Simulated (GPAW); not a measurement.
The N K edge of atom 5 in InNi3N (Pm-3m), with 6 Ni at 1.92 Å (octahedral, site symmetry m-3m), was computed in 2 ways: excited-electron core hole (neutral cell) and no core hole. Program and functional: GPAW, LDA, Gaussian full width 0.9 eV up to 4 eV, rising linearly to 3.5 eV at 25 eV; cells of 5 and 10 atoms (the run without a hole in the smaller).

Each run is counted from its own lowest empty level or Fermi level and scaled to a mean of 1 over its first 20 eV.

| E (eV) | run 1 | run 2 |
| --- | --- | --- |
| -2.0 | 0.00 | 0.00 |
| -1.4 | 0.00 | 0.00 |
| -0.8 | 0.04 | 0.03 |
| -0.2 | 0.68 | 0.39 |
| 0.4 | 1.73 | 1.15 |
| 1.0 | 1.92 | 1.51 |
| 1.6 | 2.39 | 1.75 |
| 2.2 | 1.93 | 2.50 |
| 2.8 | 0.99 | 1.88 |
| 3.4 | 0.76 | 1.06 |
| 4.0 | 0.65 | 0.78 |
| 4.6 | 0.72 | 0.73 |
| 5.2 | 0.95 | 0.83 |
| 5.8 | 1.43 | 0.88 |
| 6.4 | 1.60 | 1.32 |
| 7.0 | 1.08 | 1.73 |
| 7.6 | 0.67 | 1.29 |
| 8.2 | 0.56 | 0.64 |
| 8.8 | 0.56 | 0.44 |
| 9.4 | 0.60 | 0.47 |
| 10.0 | 0.62 | 0.52 |
| 10.6 | 0.64 | 0.55 |
| 11.2 | 0.70 | 0.57 |
| 11.8 | 0.89 | 0.63 |
| 12.4 | 1.17 | 0.78 |
| 13.0 | 1.42 | 0.99 |
| 13.6 | 1.53 | 1.23 |
| 14.2 | 1.42 | 1.42 |
| 14.8 | 1.14 | 1.43 |
| 15.4 | 0.84 | 1.25 |
| 16.0 | 0.64 | 0.97 |
| 16.6 | 0.56 | 0.73 |
| 17.2 | 0.57 | 0.60 |
| 17.8 | 0.60 | 0.58 |
| 18.4 | 0.61 | 0.62 |
| 19.0 | 0.59 | 0.63 |
| 19.6 | 0.56 | 0.62 |
| 20.2 | 0.56 | 0.58 |
| 20.8 | 0.57 | 0.56 |
| 21.4 | 0.59 | 0.56 |
| 22.0 | 0.58 | 0.56 |
| 22.6 | 0.55 | 0.54 |
| 23.2 | 0.52 | 0.51 |
| 23.8 | 0.50 | 0.47 |
| 24.4 | 0.52 | 0.45 |
| 25.0 | 0.57 | 0.46 |
| 25.6 | 0.64 | 0.50 |
| 26.2 | 0.71 | 0.56 |
| 26.8 | 0.76 | 0.63 |
| 27.4 | 0.76 | 0.69 |
| 28.0 | 0.74 | 0.72 |
| 28.6 | 0.69 | 0.72 |
| 29.2 | 0.64 | 0.68 |
| 29.8 | 0.59 | 0.63 |
| 30.4 | 0.56 | 0.58 |
| 31.0 | 0.55 | 0.54 |
| 31.6 | 0.57 | 0.52 |

Q: Which run is which?

Run 1: excited-electron core hole (neutral cell) (area from −2 to 6 eV 8.4, main maxima 1.7 eV (2.40), 6.2 eV (1.63), 13.6 eV (1.53) and 18.2 eV (0.62)). Run 2: no core hole (area from −2 to 6 eV 8.0, main maxima 2.3 eV (2.51), 7.0 eV (1.73), 14.5 eV (1.45) and 19.0 eV (0.63)). With each curve scaled to its own mean, the area from −2 to 6 eV with the hole is 8.4 against 8.0, and the centre of weight from −1 to 20 eV moves by -0.2 eV (first and strongest maxima below 20 eV: 2.3 eV (2.51), 7.0 eV (1.73) and 14.5 eV (1.45) without the hole, 1.7 eV (2.40), 6.2 eV (1.63) and 13.6 eV (1.53) with it); the shape changes all the same, by 32 % r.m.s.

What the underlying runs cost (GPAW, LDA, spin-polarised, InNi3N, cutoff 500 eV), all on 4 MPI ranks of Intel Xeon Platinum 8488C (Sapphire Rapids), shared host:

| run | atoms | k-mesh | spectrum's k-mesh | empty bands | core hole | wall time |
| --- | --- | --- | --- | --- | --- | --- |
| SCF | 5 | 7×7×7 | – | – | – | 19 s |
| core-level spectrum | 5 | 9×9×9 | 7×7×7 | 52 | – | 2.4 min |
| core-level spectrum | 10 | 5×5×5 | 7×7×7 | 100 | XCH | 3.5 min |

[Hosts, paths, dates, database ids (printed as entryN), source tags and the programs' standing remarks are cut or masked in the printed files.]

[Lists of maxima count a maximum above −3 eV only where it reaches 4 % of the highest in the window and stands out from its surroundings by 2 % of it (1.5 % where it reaches 55 %); shoulders and weaker maxima are passed over, and of the rest the first, up to two pre-edge ones and the few strongest are named.]
